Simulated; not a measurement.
**The (100) face of rock-salt TaN (12-atom slab): surface electronic structure**

Aim: the bands that angle-resolved photoemission would see on the (100) face of rock-salt TaN (12-atom slab), and the vacuum level. Spin–orbit coupling is left out of the bands unless a step names it.

Main program and level: unnamed code; DFT, PBEsol, plane-wave PAW, scalar-relativistic; PAW set soft_1.

## 1. Starting point

The cell holds 12 atoms: 6 N and 6 Ta. Its edges and angles: a = 3.082 Å, b = 4.358 Å, c = 23.895 Å, α = 90.0°, β = 90.0°, γ = 135.0°. It derives from TaN. How the cell was made: stoichiometric; both faces alike; atoms in the cell: 12. Regions: L1, 2 atoms (1 Ta and 1 N); L2, 2 atoms (1 Ta and 1 N); L3, 2 atoms (1 N and 1 Ta); mid, 2 atoms (1 N and 1 Ta); rest, 4 atoms (2 N and 2 Ta). Vacuum lies along c.

Coordinates:

```xyz
12
Lattice="3.0816 0.0000 0.0000 -3.0816 3.0816 0.0000 0.0000 0.0000 23.8950" Properties=species:S:1:pos:R:3
N     0.0000    3.0816   17.3950
Ta    1.5408    1.5408   17.3950
N     1.5408    1.5408   15.2160
Ta    0.0000    3.0816   15.2160
N     0.0000    3.0816   13.0370
Ta    1.5408    1.5408   13.0370
N     1.5408    1.5408   10.8580
Ta    0.0000    3.0816   10.8580
N     0.0000    3.0816    8.6790
Ta    1.5408    1.5408    8.6790
Ta    0.0000    3.0816    6.5000
N     1.5408    1.5408    6.5000
```

## 2. Relaxing the atoms

The cut or typed positions aren't at rest, and spectra shift with geometry, so the relaxation comes first. 4 atoms are held to stand for the bulk.

input.yaml

```yaml
crystal:
  lattice:
    - [3.0815713524, 0.0, 0.0]
    - [-3.0815713524, 3.0815713524, 0.0]
    - [0.0, 0.0, 23.895]
  atoms:
    - { symbol: "N", position: [1.0, 1.0, 0.727976564] }
    - { symbol: Ta, position: [1.0, 0.5, 0.727976564], spin: -0.6 }
    - { symbol: "N", position: [1.0, 0.5, 0.636785938] }
    - { symbol: Ta, position: [1.0, 1.0, 0.636785938], spin: -0.6 }
    - { symbol: "N", position: [1.0, 1.0, 0.545595313] }
    - { symbol: Ta, position: [1.0, 0.5, 0.545595313], spin: -0.6 }
    - { symbol: "N", position: [1.0, 0.5, 0.454404687] }
    - { symbol: Ta, position: [1.0, 1.0, 0.454404687], spin: -0.6 }
    - { symbol: "N", position: [1.0, 1.0, 0.363214062] }
    - { symbol: Ta, position: [1.0, 0.5, 0.363214062], spin: -0.6 }
    - { symbol: Ta, position: [1.0, 1.0, 0.272023436], spin: 0.6 }
    - { symbol: "N", position: [1.0, 0.5, 0.272023436] }
magnetization:
  spin_polarized: true
kpoints:
  mp_grid: { grid: [10, 10, 1] }
scf:
  occupations: { method: fermi_dirac, width: 0.02 }
  n_extra_bands: 11
hamiltonian:
  xc: pbesol
  pseudopotentials: { kind: paw, paw: { folder: soft_1 }, xc_functional: pbe }
output:
  forces: true
  write_potential: true
  volumetric_format: []
relax:
  f_tol: 0.03
  max_steps: 45
  constraints: [{ sites: [4, 5, 6, 7] }]
```

Command:

```console
> dft run input.yaml --threads 4 --pin off --max-ram 11264MiB --backend cpu --events-out ev --progress --plain --runs-dir out
```

Numbers of over 12 decimals in the logs are rounded to 6 here.

What it wrote:

```text
Warning: the band count 65 (scf.n_extra_bands) hosts the net moment |M| = 2.4000 μB (N_el = 108) but caps the reachable moment at 2·n_bands − N_el = 22.0000 μB, below the 68 bands that the automatic rule leaves for it — a moment growing past the seed, or the majority channel's smearing tail, pins there with fewer empty majority states than that count leaves; raise or omit scf.n_extra_bands unless the cap is intended
scf.n_extra_bands = 11 over 54 filled bands (N_el = 108.0): the run solves 65 bands
Engine: dft, x86_64-unknown-linux-gnu
Pseudopotentials: kind: paw
Pseudopotential: N, paw, valence charge 5, recommended cutoff 420 eV (normal), soft_1/N.paw
Pseudopotential: Ta, paw, valence charge 13, recommended cutoff 420 eV (normal), soft_1/Ta.paw
Functional definition: PBEsol
  exchange = pbesol_x
  correlation = pbesol_c
Crystal: 12 atoms, lattice volume = 226.909 Å³
Basis set: ecut = 420 eV, 4439 PW (Γ), exchange–correlation on 48×60×320 points (8 copies of the dense FFT grid, shifted against one another)
Bands: 65, of which v1, the nominal top of the filled ones, is band 54 counted from 1 (53 counted from 0)
Symmetry: 8 space group operations
Space group: P4mm (ITA 99), of the structure as read, at distance tolerance 6.1e-5 Å
Magnetic group: BNS 99.163 (UNI 823), of the structure as read, at distance tolerance 6.1e-5 Å
k-points: 21 of 100
Non-local potential: N, projectors of the file, l = 0: 2, l = 1: 2, l = 2: 1
Non-local potential: Ta, projectors of the file, l = 0: 3, l = 1: 2, l = 2: 2, l = 3: 1
PAW form: soft (Blöchl's): semilocal exchange-correlation on the pseudo side does not see the compensation charge
PAW frozen core: N, regenerated for the run's functional, and the local potential with it (the file was generated under x = pbe(κ = 0.804, μ = 0.219515), c = pbe(β = 0.066725))
PAW frozen core: Ta, regenerated for the run's functional, and the local potential with it (the file was generated under x = pbe(κ = 0.804, μ = 0.219515), c = pbe(β = 0.066725))
PAW one-centre angular grid: N, 110 points (default); XC on 64 Gauss nodes
PAW one-centre angular grid: Ta, 590 points (default); XC on 64 Gauss nodes
Initial density: superposition of atomic densities (neutral atoms: chi_scale 0, normalization atom)
Starting moments: Σ|m| = 3.6 μB on 6 of 12 sites
Initial wavefunctions: pseudopotential atomic-orbital guess
Functional: x = pbesol(κ = 0.804, μ = 0.123457), c = pbesol(β = 0.046)
SCF iter   1: F=—  HF=-61136.739512 eV  |F-HF|=—  |Δ(HF+E_count)|=         —  Δρ=5.83e-2 (↑5.64e-2 ↓5.83e-2)  dr2=5.09e1  dr2_m=1.75e-1  M=-0.554 μB ∫|m|=1.158 μB  β_m=0.30  ethr=3.10e-3  ⟨swp⟩=9.2  Hψ=13090  notcnv=0
Mixer restart at iter 1: flushing history
preconditioner: auto → LDOS  [metal: Δε(μ)=0.037 eV  Ē_g=10.804 eV  σ=0.020 eV  W_gap=0.40  n_scr=54 (ndim 8)  ℏωp=19.1 eV  f_vac=0.384  D(μ)=3.09/eV (n_scr^D=10)]
spin=Collinear: LDOS preconditioning applied to the charge; magnetization (m = ρ↑ − ρ↓) channel mixes plain (no charge-response kernel on spin).
SCF iter   2: F=—  HF=-61127.818135 eV  |F-HF|=—  |Δ(HF+E_count)|=    8.92e0  Δρ=2.80e-2 (↑2.57e-2 ↓2.80e-2)  dr2=1.02e1  dr2_m=8.77e-2  M=-0.596 μB ∫|m|=1.150 μB  β_m=0.41  ethr=3.10e-3  ⟨swp⟩=4.6  Hψ=6071  notcnv=0  defer=173
SCF iter   3: F=—  HF=-61125.747436 eV  |F-HF|=—  |Δ(HF+E_count)|=    2.07e0  Δρ=1.04e-2 (↑8.60e-3 ↓1.04e-2)  dr2=2.68e0  dr2_m=2.69e-2  M=-0.443 μB ∫|m|=0.938 μB  β_m=0.59  ethr=3.10e-3  ⟨swp⟩=4.1  Hψ=5146  notcnv=0  defer=185
SCF iter   4: F=—  HF=-61125.650624 eV  |F-HF|=—  |Δ(HF+E_count)|=   9.68e-2  Δρ=5.00e-3 (↑3.68e-3 ↓5.00e-3)  dr2=2.33e-1  dr2_m=1.05e-2  M=-0.280 μB ∫|m|=0.691 μB  β_m=0.72  ethr=2.48e-3  ⟨swp⟩=2.6  Hψ=3286  notcnv=0  defer=183
SCF iter   5: F=—  HF=-61125.681987 eV  |F-HF|=—  |Δ(HF+E_count)|=         —  Δρ=1.83e-3 (↑1.78e-3 ↓1.83e-3)  dr2=2.77e-2  dr2_m=5.03e-3  M=-0.040 μB ∫|m|=0.312 μB  β_m=0.72  ethr=2.16e-4  ⟨swp⟩=3.4  Hψ=4353  notcnv=0  defer=184
SCF iter   6: F=—  HF=-61125.684093 eV  |F-HF|=—  |Δ(HF+E_count)|=   2.11e-3  Δρ=7.18e-4 (↑7.18e-4 ↓6.95e-4)  dr2=2.21e-3  dr2_m=8.23e-4  M=-0.016 μB ∫|m|=0.225 μB  β_m=0.86  ethr=2.57e-5  ⟨swp⟩=3.5  Hψ=4794  notcnv=0  defer=184
SCF iter   7: F=—  HF=-61125.685742 eV  |F-HF|=—  |Δ(HF+E_count)|=   1.65e-3  Δρ=3.50e-4 (↑3.50e-4 ↓3.03e-4)  dr2=9.53e-4  dr2_m=1.54e-4  M=-0.004 μB ∫|m|=0.159 μB  β_m=0.86  ethr=2.04e-6  ⟨swp⟩=3.1  Hψ=5618  notcnv=0  defer=184
SCF iter   8: F=—  HF=-61125.686258 eV  |F-HF|=—  |Δ(HF+E_count)|=   5.16e-4  Δρ=1.84e-4 (↑1.82e-4 ↓1.84e-4)  dr2=1.47e-4  dr2_m=6.09e-5  M=-0.001 μB ∫|m|=0.122 μB  β_m=0.93  ethr=8.83e-7  ⟨swp⟩=3.2  Hψ=5328  notcnv=0  defer=184
SCF iter   9: F=—  HF=-61125.686672 eV  |F-HF|=—  |Δ(HF+E_count)|=   4.13e-4  Δρ=1.14e-4 (↑1.11e-4 ↓1.14e-4)  dr2=2.27e-5  dr2_m=2.39e-5  M=0.000 μB ∫|m|=0.083 μB  β_m=0.96  ethr=1.36e-7  ⟨swp⟩=3.5  Hψ=5436  notcnv=0  defer=184
SCF iter  10: F=—  HF=-61125.686862 eV  |F-HF|=—  |Δ(HF+E_count)|=   1.90e-4  Δρ=7.68e-5 (↑7.42e-5 ↓7.68e-5)  dr2=6.00e-6  dr2_m=1.12e-5  M=0.000 μB ∫|m|=0.058 μB  β_m=0.98  ethr=2.10e-8  ⟨swp⟩=4.0  Hψ=6132  notcnv=0  defer=184
SCF iter  11: F=—  HF=-61125.687028 eV  |F-HF|=—  |Δ(HF+E_count)|=   1.66e-4  Δρ=3.23e-5 (↑3.00e-5 ↓3.23e-5)  dr2=4.65e-6  dr2_m=1.05e-6  M=-0.000 μB ∫|m|=0.017 μB  β_m=0.88  ethr=5.56e-9  ⟨swp⟩=5.2  Hψ=7382  notcnv=0  defer=184
SCF iter  12: F=—  HF=-61125.687042 eV  |F-HF|=—  |Δ(HF+E_count)|=   1.37e-5  Δρ=8.50e-6 (↑8.31e-6 ↓8.50e-6)  dr2=1.42e-6  dr2_m=5.46e-8  M=0.000 μB ∫|m|=0.003 μB  β_m=0.83  ethr=4.30e-9  ⟨swp⟩=4.2  Hψ=5862  notcnv=0  defer=184
SCF iter  13: F=-61125.687043 eV  HF=-61125.687043 eV  |F-HF|=4.13e-8  |Δ(HF+E_count)|=   7.33e-7  Δρ=2.78e-6 (↑2.78e-6 ↓2.47e-6)  dr2=6.50e-8  dr2_m=9.64e-9  M=0.000 μB ∫|m|=0.000 μB  ethr=1.32e-9  ⟨swp⟩=11.1  Hψ=25215  notcnv=0
WARN: the starting moments were not kept: the SCF closed with an absolute magnetisation of 3.8e-4 μB, where they sum to 3.6 μB in size (6 sites). That is at most 0.1 of that sum. Measured as dr2_m measures the in/out step, that magnetisation stands 5.0e-9 eV from none, at or under the dr2_threshold of 2.3e-5 eV: it is no larger than a step whose dr2_m would equal this threshold. The system may hold no moment; this SC [...]
SCF 1 converged in 13 iterations: F = -61125.687043 eV  dr2 = 6.50e-8
  greatest PAW one-centre occupation: 0.999 electrons in one spin orbital (limit 2), on the Ta atom at site 5 (counted from 0), in its partial waves of l = 0
[...]
SCF iter   5: F=—  HF=-61126.466859 eV  |F-HF|=—  |Δ(HF+E_count)|=   2.04e-4  Δρ=5.40e-5 (↑5.40e-5 ↓5.24e-5)  dr2=1.24e-4  dr2_m=2.66e-8  M=0.000 μB ∫|m|=0.000 μB  β_m=0.81  ethr=1.24e-6  ⟨swp⟩=2.2  Hψ=4055  notcnv=0  defer=200
SCF iter   6: F=—  HF=-61126.466872 eV  |F-HF|=—  |Δ(HF+E_count)|=   1.32e-5  Δρ=2.75e-5 (↑2.75e-5 ↓2.71e-5)  dr2=3.34e-5  dr2_m=2.01e-9  M=0.000 μB ∫|m|=0.000 μB  β_m=0.90  ethr=1.15e-7  ⟨swp⟩=2.8  Hψ=4656  notcnv=0  defer=200
SCF iter   7: F=-61126.466855 eV  HF=-61126.466870 eV  |F-HF|=1.52e-5  |Δ(HF+E_count)|=   1.41e-6  Δρ=1.57e-5 (↑1.57e-5 ↓1.56e-5)  dr2=1.67e-5  dr2_m=6.88e-10  M=0.000 μB ∫|m|=0.000 μB  ethr=2.98e-8  ⟨swp⟩=12.2  Hψ=26819  notcnv=0
the starting moments were not kept: the SCF closed with an absolute magnetisation of 4.8e-5 μB, where they sum to 3.6 μB in size (6 sites). That is at most 0.1 of that sum. Measured as dr2_m measures the in/out step, that magnetisation stands 1.0e-10 eV from none, at or under the dr2_threshold of 3.2e-5 eV: it is no larger than a step whose dr2_m would equal this threshold.
SCF 3 converged in 7 iterations: F = -61126.466855 eV  dr2 = 1.67e-5
relax step   3: F+E_penalty+E_count = -61126.46685530 eV  Δ(F+E_penalty+E_count) = -7.099e-2 eV  max|allowed force component| = 1.462e-1 eV/Å  Δτ_max = 0.0977 Å  (7 SCF iters, dr2 threshold 3.22e-5 eV, accepted)
[...]
relax step   4: F+E_penalty+E_count = -61126.46943484 eV  Δ(F+E_penalty+E_count) = -2.580e-3 eV  max|allowed force component| = 2.539e-2 eV/Å  Δτ_max = 0.0106 Å  (6 SCF iters, dr2 threshold 1.34e-6 eV, accepted)
iter 1 solved again at ethr=8.88e-11 eV; its pass at ethr=3.10e-3 eV (dr2=9.59e-8 eV) is discarded
SCF iter   1: F=—  HF=-61126.469435 eV  |F-HF|=—  |Δ(HF+E_count)|=         —  Δρ=1.70e-6 (↑1.69e-6 ↓1.70e-6)  dr2=9.61e-8  dr2_m=7.68e-10  M=0.000 μB ∫|m|=0.000 μB  β_m=0.65  ethr=8.88e-11  ⟨swp⟩=1.0  Hψ=6637  notcnv=0  defer=200
preconditioner: auto → LDOS  [metal: Δε(μ)=0.006 eV  Ē_g=9.360 eV  σ=0.020 eV  W_gap=0.08  n_scr=26 (ndim 8)  ℏωp=19.1 eV  f_vac=0.401  D(μ)=6.28/eV (n_scr^D=44)]
spin=Collinear: LDOS preconditioning applied to the charge; magnetization (m = ρ↑ − ρ↓) channel mixes plain (no charge-response kernel on spin).
iter 2 did not close the SCF: its close was put off for a magnetic moment that had not settled (scf_convergence_deferred on its scf_iter line)
SCF iter   2: F=-61126.469435 eV  HF=-61126.469435 eV  |F-HF|=1.23e-9  |Δ(HF+E_count)|=   5.52e-9  Δρ=7.94e-7 (↑7.21e-7 ↓7.94e-7)  dr2=4.21e-8  dr2_m=1.42e-10  M=0.000 μB ∫|m|=0.000 μB  β_m=0.65  ethr=8.88e-11  ⟨swp⟩=9.1  Hψ=20373  notcnv=0
SCF iter   3: F=-61126.469435 eV  HF=-61126.469435 eV  |F-HF|=9.39e-9  |Δ(HF+E_count)|=   2.01e-8  Δρ=4.29e-7 (↑4.29e-7 ↓4.12e-7)  dr2=1.41e-8  dr2_m=6.41e-12  M=0.000 μB ∫|m|=0.000 μB  ethr=3.90e-11  ⟨swp⟩=8.9  Hψ=19398  notcnv=0
the starting moments were not kept: the SCF closed with an absolute magnetisation of 9.1e-6 μB, where they sum to 3.6 μB in size (6 sites). That is at most 0.1 of that sum. Measured as dr2_m measures the in/out step, that magnetisation stands 4.5e-12 eV from none, at or under the dr2_threshold of 1.0e-7 eV: it is no larger than a step whose dr2_m would equal this threshold.
SCF 5 converged in 3 iterations: F = -61126.469435 eV  dr2 = 1.41e-8
relax step   5: F+E_penalty+E_count = -61126.46943488 eV  Δ(F+E_penalty+E_count) = -3.583e-8 eV  max|allowed force component| = 2.537e-2 eV/Å  Δτ_max = 0.0000 Å  (3 SCF iters, accepted)
NSCF: frozen V_eff on 21 k-points
the band table was solved once a step of the walk had ended and its energy, with any forces and stress, was formed, with the checks that follow a solve (16399 applications of the Hamiltonian). They found nothing against the state; the energy, forces and stress were not computed again (output.eigenvalues in the input reference)
WARN: The output density's exchange-correlation potential varies sharply where the density is thin. Do not read a vacuum level from v_tot or v_xc, or from such a field of the output density. On a cell that repeats whose density bears no net charge and no dipole along the vacuum's axis use v_es (v_loc + v_h of the components); under efield.dipole_correction with no amplitude use v_es + v_field, which holds any externa [...]
SCF converged after 3 iterations
Magnetization: 0.0000 μB (54.0000 up, 54.0000 down)
Absolute magnetization: 0.0000 μB (∫|ρ↑−ρ↓|, with the PAW one-centre terms)
Spin contamination: 0.0000 ħ² per cell (⟨S²⟩ above its minimum at these occupations)
Per-site moments (μB) at R_I (Å): [(-1.0136488242673645e-6, 0.910848), (1.0346892483113007e-6, 0.855970), (-2.2468075227745832e-7, 0.855970), (4.158990236557829e-7, 0.899671), (5.902864784229495e-8, 0.898837), (-4.104139989696023e-8, 0.897436), (6.017363323729881e-8, 0.898837), (2.5501143299466097e-9, 0.897438), (-1.0747543203315763e-8, 0.855972), (4.4765133395389413e-7, 0.899671), (4.5618902011061726e-7, 0.855972), (-8.880241409177739e-8, 0.910848)]
Free energy (F): -61126.469435 eV
Harris-Foulkes:  -61126.469435 eV  (|F-HF|=9.39e-9)
Internal energy: -61126.461426 eV  (E = F + TS)
E sigma→0 (E₀):  -61126.465430 eV
Entropy (-TS):   -0.008009 eV (-0.667 meV/atom)
Fermi energy:    10.578599 eV
--- Per-component energies (eV) ---
  E_band       = -1439.498279
  E_kinetic    = 3142.276528
  E_local      = -94961.346786  (includes V_loc(G=0)·N_el)
  E_nonlocal   = 158.668938
  E_hartree    = 46414.815497
  E_xc         = -2271.554248
  E_vxc        = -1857.923938  (∫ρ·V_xc dr)
  E_paw        = -49827.249012  (= ΣΔE_a)
  E_vpaw       = -750.764284  (= ΣTr[D̂ρ^β])
  E_aug_tail   = 0.005441  (compensation charges beyond the density's cutoff)
  E_ewald      = 36216.471346
  E_core_change = 1.450870  (= ΣΔE_core)
  E_smearing   = -0.008009  (= −TS)
  E_closure    = 0.000000  (closes the sum)
  Σ components = -61126.469435   (vs F -61126.469435, Δ=0.00e0)
--- Forces (eV/Å), atoms counted from 1 ---
  atom   1  N      0.00000000     0.00000000    -0.00805784
  atom   2  Ta     0.00000000    -0.00000000    -0.01235542
  atom   3  N      0.00000000     0.00000000     0.01892581
  atom   4  Ta     0.00000000     0.00000000    -0.02537039
  atom   5  N      0.00000000     0.00000000     0.98461339
  atom   6  Ta     0.00000000     0.00000000    -1.00201681
  atom   7  N      0.00000000     0.00000000    -0.98466107
  atom   8  Ta    -0.00000000     0.00000000     1.00198528
  atom   9  N      0.00000000    -0.00000000    -0.01893485
  atom  10  Ta    -0.00000000     0.00000000     0.02535834
  atom  11  Ta    -0.00000000     0.00000000     0.01245073
  atom  12  N      0.00000000     0.00000000     0.00806222
  max |Σ_I F_I| component: 6.07e-7 eV/Å
--- Band table (eV; the first three rows and the last of 42) ---
  k-point 0 ↑: bands = [... 50 lower, 7.3077, 7.3077, 8.1308, 8.4183, 8.8204, 8.8204, 9.7798, 9.7798, ... 7 higher]
  k-point 1 ↑: bands = [... 50 lower, 7.3014, 7.9449, 8.6963, 8.9088, 8.9210, 8.9528, 9.7059, 9.7715, ... 7 higher]
  k-point 2 ↑: bands = [... 50 lower, 8.2492, 8.9582, 9.0537, 9.2171, 9.7260, 9.8932, 10.0146, 10.0704, ... 7 higher]
  k-point 20 ↓: bands = [... 50 lower, 7.1839, 7.1839, 9.1967, 9.1967, 11.7772, 11.7772, 12.6279, 12.6279, ... 7 higher]
--- Relaxed structure (5 steps of the walk, 5 accepted, 0 SCFs on fresh bases) ---
  F+E_penalty+E_count = -61126.46943488 eV   max|allowed force component| = 2.537e-2 eV/Å
  atoms:
    - { symbol: N, position: [1.0, 1.0, 0.738442] }
    - { symbol: Ta, position: [1.0, 0.5, 0.723485] }
    - { symbol: N, position: [1.0, 0.5, 0.636644] }
    - { symbol: Ta, position: [1.0, 1.0, 0.640572] }
    - { symbol: N, position: [1.0, 1.0, 0.545595313] }
    - { symbol: Ta, position: [1.0, 0.5, 0.545595313] }
    - { symbol: N, position: [1.0, 0.5, 0.454404687] }
    - { symbol: Ta, position: [1.0, 1.0, 0.454404687] }
    - { symbol: N, position: [1.0, 1.0, 0.363356] }
    - { symbol: Ta, position: [1.0, 0.5, 0.359428] }
    - { symbol: Ta, position: [1.0, 1.0, 0.276514] }
    - { symbol: N, position: [1.0, 0.5, 0.261557] }
```

Run time: 30 s. Hardware: 4 threads of AMD EPYC 9B45 (Zen 5), shared host; peak memory 0.99 GiB.

The steps of the relaxation:

| step | energy less that of the first step (eV) | largest force component (eV/Å) |
| --- | --- | --- |
| 1 | 0.0000 | 2.2087 |
| 2 | -0.7088 | 0.7175 |
| 3 | -0.7798 | 0.1462 |
| 4 | -0.7824 | 0.0254 |
| 5 | -0.7824 | 0.0254 |

The run keeps the 8 symmetry operations that it works with, so distortions that break them were not tested.

The atoms that moved most (Å):

| atom | dx | dy | dz | length |
| --- | --- | --- | --- | --- |
| N12 | 0.000 | 0.000 | -0.250 | 0.250 |
| N1 | 0.000 | 0.000 | 0.250 | 0.250 |
| Ta2 | 0.000 | 0.000 | -0.107 | 0.107 |
| Ta11 | 0.000 | 0.000 | 0.107 | 0.107 |
| Ta10 | 0.000 | 0.000 | -0.090 | 0.090 |
| Ta4 | 0.000 | 0.000 | 0.090 | 0.090 |

This step gave:

* free energy: -61126.4694 eV
* energy at zero smearing: -61126.4654 eV
* smearing term TS: 0.008009 eV
* Fermi energy: 10.58 eV
* symmetry operations: 8
* work function, upper face: 3.161 eV
* work function, lower face: 3.161 eV

The relaxation ends 65 meV an atom lower, with a largest force component of 0.025 eV/Å on the free atoms. The starting moments have collapsed: the run ends non-magnetic.

(Part 1 of 3 ends here.)

[Logs are printed without paths, hosts, clocks, repeated set-up lines and the standing remarks that a program may print on its own settings, such as how far it seeks lower states.]

[Hosts, paths, dates, database ids (printed as entryN), source tags and the programs' standing remarks are cut or masked in the printed files.]

[Maps of the electrostatic potential energy from the program leave out the sawtooth potential of an applied field or a dipole correction, so their vacuum need not be flat; work functions include it.]
